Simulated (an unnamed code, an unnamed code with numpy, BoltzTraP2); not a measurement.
# Strain and the band edges of LiBr, part 2 of 2

Aim: how do the band edges of LiBr move and split under small strains? The cell was relaxed beforehand at this level; its volume lies 7.5 % under that of the starting entry.

unnamed code; DFT LDA, scalar-relativistic, plane waves, PAW.

So far. Step 5 (Strained cell: uniform, -0.5 %): The pressure is 0.38 GPa.

**9. Strained cell: along z, -0.5 %**

The opposite sign, so that central differences cancel the even orders.

The cell differs from the one that the last finished run ended in (c 6.515 → 6.450 Å).

File input.yaml:

```yaml
crystal:
  lattice:
    - [4.0459088759, -2.821e-07, 0.0]
    - [-2.0229541936, 3.503860009, 0.0]
    - [0.0, 0.0, 6.45021183]
  atoms:
    - { symbol: Li, position: [0.6666666667, 0.3333333333, 0.8777635908] }
    - { symbol: Li, position: [0.3333333333, 0.6666666667, 0.3777635908] }
    - { symbol: Br, position: [0.6666666667, 0.3333333333, 0.4972344092] }
    - { symbol: Br, position: [0.3333333333, 0.6666666667, 0.9972344092] }
kpoints:
  mp_grid: { grid: [6, 6, 4] }
hamiltonian:
  xc: lda
scf:
  occupations: { method: gaussian, width: 0.01 }
  n_extra_bands: 7
output:
  forces: true
  stress: true
  eigenvalues: true
  eigenstates: { kpoints: [[0.0, 0.0, 0.0], [0.0, 0.0, 0.0]] }
  write_potential: true
  volumetric_format: npy
relax:
  adjacent_minimum: "off"
  f_tol: 0.002
  max_steps: 30
```

On the command line:

```bash
> dft run input.yaml --threads 2 --pin off --max-ram 5120MiB --backend cpu --events-out ev --progress --plain --runs-dir out
```

Numbers of over 12 decimals in the logs are rounded to 6 here.

Log:

```text
[...]
Crystal: 4 atoms, lattice volume = 91.440 Å³
Basis set: ecut = 420 eV, 1785 PW (Γ)
Bands: 17, of which v1, the nominal top of the filled ones, is band 10 counted from 1 (9 counted from 0)
Symmetry: 12 space group operations
[...]
k-points: 21 of 144 (time reversal used)
[...]
--- Relaxed structure (3 steps of the walk, 3 accepted, 0 SCFs on fresh bases) ---
  F+E_penalty+E_count = -5797.23394010 eV   max|allowed force component| = 1.012e-4 eV/Å
  atoms:
    - { symbol: Li, position: [0.666667, 0.333333, 0.878385] }
    - { symbol: Li, position: [0.333333, 0.666667, 0.378385] }
    - { symbol: Br, position: [0.666667, 0.333333, 0.496613] }
    - { symbol: Br, position: [0.333333, 0.666667, 0.996613] }
[key lines of the parts left out:]
SCF converged after 4 iterations
Free energy (F): -5797.233940 eV
Fermi energy:    3.075364 eV
P = ⅓ Tr σ = 0.1217 GPa (1.217 kbar)
```

The job ended after 4.2 s (2 threads of Arm Neoverse V2, shared host; peak memory 0.34 GiB; 8.1 s of CPU time).

From the run's Fermi level; bands 1 to 10 are filled. Levels at the listed points:

```
k1  k2  k3  band 8 (eV)  band 9 (eV)  band 10 (eV)  band 11 (eV)  band 12 (eV)  band 13 (eV)
 0   0   0       -2.516       -2.516        -2.406         2.406         4.398         5.988
 0   0   0       -2.516       -2.516        -2.406         2.406         4.398         5.988
```

**10. Deformation potentials**

Levels of different cells share no zero. Differences between bands need none; single edges are taken against the potential at the nuclei and a deep semicore band.

This step: DFT LDA, scalar-relativistic, plane waves, PAW (unnamed code with numpy post-processing).

This step gave:

| Property | Result |
| --- | --- |
| modulus for uniform scaling (Voigt) | 24.4 GPa |
| conduction volume potential | -1.389 eV, from the deepest semicore band |
| valence volume potential | 1.374 eV, from the deepest semicore band |
| longitudinal constants | 32.7, 32.7, 33.3 GPa, along x, y and z of the run's Cartesian frame, ions relaxed |
| effective acoustic potentials | 1.47, 2.59 eV, electrons and holes, as the scattering model takes them: the volume part, with a shear part where a uniaxial potential or b and d were obtained; below cubic symmetry the r.m.s. over the strain directions that were run, each counted once |
| bulk modulus | 24.4 GPa |
| volume deformation potential of the gap | -2.763 eV, dE_gap/dlnV |
| pressure coefficient of the gap | 113.1 meV/GPa |

Central differences at +-0.005; hydro per unit volume strain; mean over a degenerate set; potential at the nuclei: smooth potential under a Gaussian of 0.2 Å, mean over atoms; neither reference gives absolute potentials. Deformation, by row:

```
strain        band  point  kx (Å⁻¹)  ky (Å⁻¹)  kz (Å⁻¹)  dE/d(strain), from the electrostatic potential at the nuclei (eV)  the same from the deepest semicore band (eV)  lowest branch less the mean (eV)  highest branch less the mean (eV)
 hydro  conduction      Γ         0         0         0                                                             -2.449                                        -1.389                                 -                                  -
 hydro     valence      Γ         0         0         0                                                              0.314                                         1.374                                 -                                  -
    xx  conduction      Γ         0         0         0                                                             -2.354                                         -1.25                                 -                                  -
    xx     valence      Γ         0         0         0                                                              1.951                                         3.055                                 -                                  -
    zz  conduction      Γ         0         0         0                                                             -2.636                                        -1.667                                 -                                  -
    zz     valence      Γ         0         0         0                                                              -2.99                                        -2.021                                 -                                  -
```

One per cent more volume, by uniform scaling, moves the gap of 4.82 eV by -28 meV.

**11. Summary of results**

```yaml
modulus_for_uniform_scaling_voigt: 24.4 GPa
conduction_volume_potential: -1.389 eV, from the deepest semicore band
valence_volume_potential: 1.374 eV, from the deepest semicore band
longitudinal_constants: 32.7, 32.7, 33.3 GPa, along x, y and z of the run's Cartesian frame, ions relaxed
effective_acoustic_potentials: 1.47, 2.59 eV, electrons and holes, as the scattering model takes them: the volume part, with a shear part where a uniaxial potential or b and d were obtained; below cubic symmetry the r.m.s. over the strain directions that were run, each counted once
bulk_modulus: 24.4 GPa
volume_deformation_potential_of_the_gap: -2.763 eV, dE_gap/dlnV
pressure_coefficient_of_the_gap: 113.1 meV/GPa
```

In words: The gap changes by -2.76 eV per unit of uniform volume strain, and by 113 meV per GPa of hydrostatic pressure. Uniform shrinking of the cell opens the gap. Differences between bands need no reference. Shifts of a single edge depend on the reference, and neither one used here is absolute. Spin–orbit coupling is left out, which can shift and split bands of the heavier elements.

[Launcher and loader lines and one remark on files are left out of these logs.]

[Logs are printed without paths, hosts, clocks, repeated set-up lines and the standing remarks that a program may print on its own settings, such as how far it seeks lower states.]

[Hosts, paths, dates, database ids (printed as entryN), source tags and the programs' standing remarks are cut or masked in the printed files.]
